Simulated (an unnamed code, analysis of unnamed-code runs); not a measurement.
Entries from a set of simulations; values are calculated unless marked as measured.

Optical cycle of NV in C (Fd-3m), charge −1. The cell holds 63 atoms: 62 C and 1 N. Its edges and angles: a = 7.143 Å, b = 7.143 Å, c = 7.143 Å, α = 90.0°, β = 90.0°, γ = 90.0°. It derives from C (space group Fd-3m). Nearest the centre at fractional (0.500, 0.500, 0.500): N16 at 1.67 Å, C23 at 1.70 Å, C60 at 1.71 Å, C38 at 1.72 Å, C27 at 2.50 Å, C28 at 2.51 Å, C50 at 2.51 Å, C12 at 2.51 Å. The cell carries charge −1. The calculation used plane-wave PAW DFT, PBE; Delta-SCF with one electron moved between two levels, relaxation of all atoms (and 4 further levels or steps) in the unnamed code and analysis of the unnamed code runs 0.2.0, with cutoff 420 eV, 1×1×1 k-mesh, smearing width 0.01 eV, transition between two localised levels, KS gap 1.7943 eV, participation (11.6442, 6.12333), cell from the host's, relaxed in a run of its own in one of its runs. The zero-phonon energy (PBE) is 1.72 eV and the vertical absorption is 1.86 eV. The vertical emission is 1.60 eV. The Stokes shift is 0.25 eV, the ΔQ is 0.40 amu½ Å and the Huang–Rhys factor on the line (ground state) is 1.5. The phonon energy of the effective mode is 79 meV and the radiative lifetime is 50 ns. The zero-phonon line (PBE), computed and measured is 1.724 and 1.945 eV. It took 19 runs, 31 s in all on 4 threads of AMD EPYC 9R45, shared host (the runs of this entry). NV at charge −1 has its zero-phonon energy at 1.72 eV under PBE, absorbs at 1.86 eV and emits at 1.60 eV. From the lower to the upper state's minimum the largest moves are 0.04 to 0.05 Å, by 3 C and 1 N atoms, 1.7 Å from the defect's centre. The cell carries charge −1 in a uniform background. The run is spin-polarised, with a total moment of 2.00 μB a cell (absolute 2.19). One k-point samples the zone, so gaps and level spacings can miss the band edges. The program's warnings: band table not solved further, moment headroom below auto and structure snapped to symmetry. The transition's oscillator strength, for one electron and summed over the 2 partners of the upper level, is 0.13. Dipoles at one k-point of a small cell are rough, and the lifetime can be off by several times. Against the measured 1.945 eV (arxiv:1807.08889), the computed zero-phonon line (PBE) is 1.724 eV: 0.221 eV too low (11 %). Limits: sampling at the zone centre alone can move energies of charged and open-shell states by tenths of an eV or more in cells of this size; the images are only 7.1 Å apart; PBE makes the gap too small and tends to spread out bound carriers.

[Hosts, paths, dates, database ids (printed as entryN), source tags and the programs' standing remarks are cut or masked in the printed files.]
